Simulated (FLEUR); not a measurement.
# How all numerical settings together moves the magnetism of KTiS2, part 2 of 2

Aim: see how far the moments of KTiS2 move with all numerical settings together, and what each rung costs.

FLEUR MaX-R8.1; PBE; all-electron FLAPW, Dirac cores, scalar-relativistic bands.

So far, largest spin moment in the muffin-tin sphere (μB): step 2 (rung 1 (Kmax 2.66 1/bohr, mesh 4×4×4), start ferro +) 0.405; step 3 (rung 2 (Kmax 3.28 1/bohr, mesh 4×4×4), start ferro +) 0.374; step 4 (rung 3 (Kmax 4.1 1/bohr, mesh 8×8×8), start ferro +) 0.789.

### Step 5. Rung 4 (Kmax 4.71 1/bohr, mesh 10×10×10), start ferro +

The k list default-1 (kpts.xml, not shown) is a Γ-centred 10×10×10 mesh.

The input, inp.xml:

```
<?xml version="1.0" encoding="UTF-8" standalone="no"?>
<fleurInput fleurInputVersion="0.39">
   <comment>
      KTiS2
   </comment>
   <calculationSetup>
      <cutoffs Kmax="4.71" Gmax="14.1" GmaxXC="14.1" numbands="0"/>
      <scfLoop itmax="90" minDistance="0.00002" maxIterBroyd="15" imix="Anderson" alpha="0.05" precondParam="0.0" spinf="2.0" sdNocoIR="T"/>
      <coreElectrons ctail="T" frcor="F" kcrel="0" coretail_lmax="0"/>
      <xcFunctional name="pbe" relativisticCorrections="F"/>
      <magnetism jspins="2"/>
      <soc l_soc="F" theta="0.0" phi="0.0" spav="F"/>
      <expertModes spex="0" secvar="F"/>
      <geometryOptimization l_f="F" forcealpha="1.0" forcemix="BFGS" epsdisp="0.00001" epsforce="0.00001"/>
      <ldaU l_linMix="F" mixParam="0.05" spinf="1.0"/>
   </calculationSetup>
   <cell>
      <bzIntegration valenceElectrons="33.0" mode="hist" fermiSmearingEnergy="0.00293995">
         <kPointListSelection listName="default-1"/>
         <xi:include xmlns:xi="http://www.w3.org/2001/XInclude" href="kpts.xml"> </xi:include>
      </bzIntegration>
      <xi:include xmlns:xi="http://www.w3.org/2001/XInclude" href="sym.xml"> </xi:include>
      <bulkLattice scale="1.0">
         <bravaisMatrix>
            <row-1>    3.4488110677722412     1.9911719983133864    13.9306428124901682</row-1>
            <row-2>   -3.4488110677722412     1.9911719983133864    13.9306428124901682</row-2>
            <row-3>    0.0000000000000000    -3.9823439967779510    13.9306428124712713</row-3>
         </bravaisMatrix>
      </bulkLattice>
   </cell>
   <atomSpecies>
      <species name="Potassium (K)" element="K" atomicNumber="19">
         <mtSphere radius="2.8" gridPoints="925" logIncrement="0.013"/>
         <atomicCutoffs lmax="10" lnonsphr="8"/>
         <electronConfig flipSpins="F">
            <coreConfig>(1s1/2) (2s1/2) (2p1/2) (2p3/2)</coreConfig>
            <valenceConfig>(3s1/2) (3p1/2) (3p3/2) (4s1/2)</valenceConfig>
            <stateOccupation state="(4s1/2)" spinUp="0.500000" spinDown="0.500000"/>
         </electronConfig>
         <energyParameters s="4" p="4" d="3" f="4"/>
         <lo type="SCLO" l="0" n="3" eDeriv="0"/>
         <lo type="SCLO" l="1" n="3" eDeriv="0"/>
      </species>
      <species name="Titanium (1.002" element="Ti" atomicNumber="22">
         <mtSphere radius="2.8" gridPoints="925" logIncrement="0.013"/>
         <atomicCutoffs lmax="10" lnonsphr="8"/>
         <electronConfig flipSpins="F">
            <coreConfig>(1s1/2) (2s1/2) (2p1/2) (2p3/2)</coreConfig>
            <valenceConfig>(3s1/2) (3p1/2) (3p3/2) (4s1/2) (3d3/2) (3d5/2)</valenceConfig>
            <stateOccupation state="(3d3/2)" spinUp="0.4" spinDown="0.4"/>
            <stateOccupation state="(3d5/2)" spinUp="1.101" spinDown="0.099"/>
         </electronConfig>
         <energyParameters s="4" p="4" d="3" f="4"/>
         <lo type="SCLO" l="0" n="3" eDeriv="0"/>
         <lo type="SCLO" l="1" n="3" eDeriv="0"/>
      </species>
      <species name="Sulfur (S)" element="S" atomicNumber="16">
         <mtSphere radius="1.83" gridPoints="605" logIncrement="0.019"/>
         <atomicCutoffs lmax="10" lnonsphr="8"/>
         <electronConfig flipSpins="F">
            <coreConfig>(1s1/2) (2s1/2) (2p1/2) (2p3/2)</coreConfig>
            <valenceConfig>(3s1/2) (3p1/2) (3p3/2)</valenceConfig>
            <stateOccupation state="(3p1/2)" spinUp="0.666667" spinDown="0.666667"/>
            <stateOccupation state="(3p3/2)" spinUp="1.333333" spinDown="1.333333"/>
         </electronConfig>
         <energyParameters s="3" p="3" d="3" f="4"/>
      </species>
   </atomSpecies>
   <atomGroups>
      <atomGroup species="Potassium (K)">
         <relPos label="                   1">-.1816690000 -.1816690000 -.1816690000</relPos>
         <force calculate="T" relaxXYZ="TTT"/>
      </atomGroup>
      <atomGroup species="Titanium (1.002">
         <relPos label="                   2">-.0131990000 -.0131990000 -.0131990000</relPos>
         <force calculate="T" relaxXYZ="TTT"/>
      </atomGroup>
      <atomGroup species="Sulfur (S)">
         <relPos label="                   3">.3821880000 .3821880000 .3821880000</relPos>
         <force calculate="T" relaxXYZ="TTT"/>
      </atomGroup>
      <atomGroup species="Sulfur (S)">
         <relPos label="                   4">-.4093210000 -.4093210000 -.4093210000</relPos>
         <force calculate="T" relaxXYZ="TTT"/>
      </atomGroup>
   </atomGroups>
   <output dos="F" band="F" slice="F">
      <bandDOS minEnergy="-.5*Htr" maxEnergy="0.5*Htr" sigma="0.015" storeEVData="T"/>
      <plotting iplot="0" polar="F">
         <plot TwoD="T" vec1="  1.0  0.0  0.0" vec2="  0.0  1.0  0.0" vec3="  0.0  0.0  1.0" zero="  0.0  0.0  0.0" file="plot"/>
      </plotting>
      <moessbauerParams electricFieldGradient="F" isomerShift="F" coreHyperfine="F" valenceHyperfine="F"/>
   </output>
</fleurInput>
```

The input, crystal.txt:

```
KTiS2
&input film=F cartesian=F /
1.82503222180  1.05368284451  7.37177870970
-1.82503222180  1.05368284451  7.37177870970
0.00000000000  -2.10736568910  7.37177870969
1.8897261246
1.0 1.0 1.0

4
19 0.81833100000  0.81833100000  0.81833100000
22 0.98680100000  0.98680100000  0.98680100000 : 1.002
16 0.38218800000  0.38218800000  0.38218800000
16 0.59067900000  0.59067900000  0.59067900000

&kpt div1=10 div2=10 div3=10 gamma=T /
```

Launch:

```
$ OMP_NUM_THREADS=1 inpgen -f crystal.txt > inpgen.log  # inp.xml is then edited as shown
$ OMP_NUM_THREADS=1 mpirun -n 4 fleur_MPI > fleur.log
```

Log:

```text
[banner, memory and clock lines left out]
Welcome to FLEUR        (www.flapw.de)
      MaX-Release 8.1          (www.max-centre.eu)

 ========== k-point set info ==========
 Selected k-point list: default-1
 k-point list type: mesh
 10 x 10 x 10
 Number of k points: 116

 [... set-up left out ...]
 Iteration:     1   Distance:       8.69178030 me/bohr^3
 Iteration:     2   Distance:       7.63747129 me/bohr^3
 Iteration:     3   Distance:       3.80138296 me/bohr^3
 Iteration:     4   Distance:       3.82031647 me/bohr^3
 Iteration:     5   Distance:       2.04379217 me/bohr^3
[...]
<sumOfEigenvalues value="    -1288.6034036786">
               <coreElectrons value="-1276.8576702735"/>
               <valenceElectrons value="-11.7457334050"/>
            </sumOfEigenvalues>
         [... left out ...]
            <freeEnergy value="-2254.5360504607"/>
            <extrapolationTo0K value="-2254.5353033986"/>
         </totalEnergy>
         <densityConvergence units="me/bohr^3">
            <chargeDensity spin="1" distance="0.0000036888"/>
            <chargeDensity spin="2" distance="0.0000046494"/>
            <overallChargeDensity distance="0.0000027025"/>
            <spinDensity distance="0.0000079464"/>
         </densityConvergence>
      </iteration>
```

Run time: 40 min. Hardware: 4 MPI ranks of Arm Neoverse V1, shared host; peak memory 0.7 GiB.

Numbers from this step:

| Quantity | Value |
| --- | --- |
| free energy | -61349.0513 eV |
| program's band gap on this mesh (in a metal only a level spacing) | 0.002604 eV |
| magnetization | 0.906 μB |
| final state | ferromagnetic |
| largest moment | 0.8123 μB |

The largest moment moves by +0.02 μB from rung 3, at 4.2 times its CPU time.

### Step 6. Another try

An input with a fault is tried, to see how the program answers.

The input, inp.xml:

```
<?xml version="1.0" encoding="UTF-8" standalone="no"?>
<fleurInput fleurInputVersion="0.39">
   <comment>
      KTiS2
   </comment>
   <calculationSetup>
      <cutoffs Kmax="4.1" Gmax="12.3" GmaxXC="12.3" numbands="0"/>
      <scfLoop itmax="50" minDistance="0.00002" maxIterBroyd="15" imix="Anderson" alpha="0.05" precondParam="0.0" spinf="2.0" sdNocoIR="T"/>
      <coreElectrons ctail="T" frcor="F" kcrel="0" coretail_lmax="0"/>
      <xcFunctional name="pbe" relativisticCorrections="F"/>
      <magnetism jspins="2" l_ss="T"/>
      <soc l_soc="F" theta="0.0" phi="0.0" spav="F"/>
      <expertModes spex="0" secvar="F"/>
      <geometryOptimization l_f="F" forcealpha="1.0" forcemix="BFGS" epsdisp="0.00001" epsforce="0.00001"/>
      <ldaU l_linMix="F" mixParam="0.05" spinf="1.0"/>
   </calculationSetup>
   <cell>
      <bzIntegration valenceElectrons="33.0" mode="hist" fermiSmearingEnergy="0.00293995">
         <kPointListSelection listName="default-1"/>
         <xi:include xmlns:xi="http://www.w3.org/2001/XInclude" href="kpts.xml"> </xi:include>
      </bzIntegration>
      <xi:include xmlns:xi="http://www.w3.org/2001/XInclude" href="sym.xml"> </xi:include>
      <bulkLattice scale="1.0">
         <bravaisMatrix>
            <row-1>    3.4488110677722412     1.9911719983133864    13.9306428124901682</row-1>
            <row-2>   -3.4488110677722412     1.9911719983133864    13.9306428124901682</row-2>
            <row-3>    0.0000000000000000    -3.9823439967779510    13.9306428124712713</row-3>
         </bravaisMatrix>
      </bulkLattice>
   </cell>
   <atomSpecies>
      <species name="Potassium (K)" element="K" atomicNumber="19">
         <mtSphere radius="2.8" gridPoints="925" logIncrement="0.013"/>
         <atomicCutoffs lmax="10" lnonsphr="8"/>
         <electronConfig flipSpins="F">
            <coreConfig>(1s1/2) (2s1/2) (2p1/2) (2p3/2)</coreConfig>
            <valenceConfig>(3s1/2) (3p1/2) (3p3/2) (4s1/2)</valenceConfig>
            <stateOccupation state="(4s1/2)" spinUp="0.500000" spinDown="0.500000"/>
         </electronConfig>
         <energyParameters s="4" p="4" d="3" f="4"/>
         <lo type="SCLO" l="0" n="3" eDeriv="0"/>
         <lo type="SCLO" l="1" n="3" eDeriv="0"/>
      </species>
      <species name="Titanium (1.002" element="Ti" atomicNumber="22">
         <mtSphere radius="2.8" gridPoints="925" logIncrement="0.013"/>
         <atomicCutoffs lmax="10" lnonsphr="8"/>
         <electronConfig flipSpins="F">
            <coreConfig>(1s1/2) (2s1/2) (2p1/2) (2p3/2)</coreConfig>
            <valenceConfig>(3s1/2) (3p1/2) (3p3/2) (4s1/2) (3d3/2) (3d5/2)</valenceConfig>
            <stateOccupation state="(3d3/2)" spinUp="0.4" spinDown="0.4"/>
            <stateOccupation state="(3d5/2)" spinUp="1.101" spinDown="0.099"/>
         </electronConfig>
         <energyParameters s="4" p="4" d="3" f="4"/>
         <lo type="SCLO" l="0" n="3" eDeriv="0"/>
         <lo type="SCLO" l="1" n="3" eDeriv="0"/>
      </species>
      <species name="Sulfur (S)" element="S" atomicNumber="16">
         <mtSphere radius="1.83" gridPoints="605" logIncrement="0.019"/>
         <atomicCutoffs lmax="8" lnonsphr="6"/>
         <electronConfig flipSpins="F">
            <coreConfig>(1s1/2) (2s1/2) (2p1/2) (2p3/2)</coreConfig>
            <valenceConfig>(3s1/2) (3p1/2) (3p3/2)</valenceConfig>
            <stateOccupation state="(3p1/2)" spinUp="0.666667" spinDown="0.666667"/>
            <stateOccupation state="(3p3/2)" spinUp="1.333333" spinDown="1.333333"/>
         </electronConfig>
         <energyParameters s="3" p="3" d="3" f="4"/>
      </species>
   </atomSpecies>
   <atomGroups>
      <atomGroup species="Potassium (K)">
         <relPos label="                   1">-.1816690000 -.1816690000 -.1816690000</relPos>
         <force calculate="T" relaxXYZ="TTT"/>
      </atomGroup>
      <atomGroup species="Titanium (1.002">
         <relPos label="                   2">-.0131990000 -.0131990000 -.0131990000</relPos>
         <force calculate="T" relaxXYZ="TTT"/>
      </atomGroup>
      <atomGroup species="Sulfur (S)">
         <relPos label="                   3">.3821880000 .3821880000 .3821880000</relPos>
         <force calculate="T" relaxXYZ="TTT"/>
      </atomGroup>
      <atomGroup species="Sulfur (S)">
         <relPos label="                   4">-.4093210000 -.4093210000 -.4093210000</relPos>
         <force calculate="T" relaxXYZ="TTT"/>
      </atomGroup>
   </atomGroups>
   <output dos="F" band="F" slice="F">
      <bandDOS minEnergy="-.5*Htr" maxEnergy="0.5*Htr" sigma="0.015" storeEVData="T"/>
      <plotting iplot="0" polar="F">
         <plot TwoD="T" vec1="  1.0  0.0  0.0" vec2="  0.0  1.0  0.0" vec3="  0.0  0.0  1.0" zero="  0.0  0.0  0.0" file="plot"/>
      </plotting>
      <moessbauerParams electricFieldGradient="F" isomerShift="F" coreHyperfine="F" valenceHyperfine="F"/>
   </output>
</fleurInput>
```

The input, crystal.txt:

```
KTiS2
&input film=F cartesian=F /
1.82503222180  1.05368284451  7.37177870970
-1.82503222180  1.05368284451  7.37177870970
0.00000000000  -2.10736568910  7.37177870969
1.8897261246
1.0 1.0 1.0

4
19 0.81833100000  0.81833100000  0.81833100000
22 0.98680100000  0.98680100000  0.98680100000 : 1.002
16 0.38218800000  0.38218800000  0.38218800000
16 0.59067900000  0.59067900000  0.59067900000

&kpt div1=10 div2=10 div3=10 gamma=T /
```

Log:

```text
Welcome to FLEUR        (www.flapw.de)
      MaX-Release 8.1          (www.max-centre.eu)
**************FLEUR-Error*****************
Error message: l_noco=F and l_ss=T is meaningless.
Error from PE:0/4
Other PEs with error messages:
     1-l_noco=F and l_ss=T is meaningless.
     2-l_noco=F and l_ss=T is meaningless.
     3-l_noco=F and l_ss=T is meaningless.
*****************************************

Memory (rank 0): 0.027 GB (peak 0.027 GB)
```

The job ended after 2.5 s (4 MPI ranks; peak memory 0.1 GiB).

The program refused the input before any cycle.

The program's message: “l_noco=F and l_ss=T is meaningless.”

The fault in the input: a spiral without non-collinear spins.

A spiral needs l_noco beside l_ss.

### Step 7. The rungs together

Ladder, by row:

| rung | Kmax (1/bohr) | mesh | lmax, lnonsphr | state from the first start | moment, first (μB) | CPU time (s), all starts |
| --- | --- | --- | --- | --- | --- | --- |
| 1 | 2.66 | 4x4x4 | 6, 4 | ferromagnetic | 0.4048 | 96.34 |
| 2 | 3.28 | 4x4x4 | 6, 6 | ferromagnetic | 0.3736 | 230.2 |
| 3 | 4.1 | 8x8x8 | 8, 6 | ferromagnetic | 0.7892 | 2268 |
| 4 | 4.71 | 10x10x10 | 10, 8 | ferromagnetic | 0.8123 | 9611 |

### Step 8. What came out

```
range of the moment in the table, first start             : 0.374 to 0.812 μB
range of CPU time                                         : 96 s to 2.7 h
first rung from which all stay within 0.03 μB of the last : 3
```

In words: From rung 3 on the result stays within 0.023 μB of the last rung, inside the margin of 0.03 μB set for it, at 24 % of the last rung's cost. Only the parallel order fits this cell, so the ladder says nothing of other orders.

[Logs and program files are shortened in this print: banners, set-up blocks, solver, clock and traceback lines can be left out without a mark of their own.]

[Logs are printed without paths, hosts, clocks, repeated set-up lines and the standing remarks that a program may print on its own settings, such as how far it seeks lower states.]

[Hosts, paths, dates, database ids (printed as entryN), source tags and the programs' standing remarks are cut or masked in the printed files.]

[Where a cell is said to come from a database of computed structures, the database is the Materials Project.]
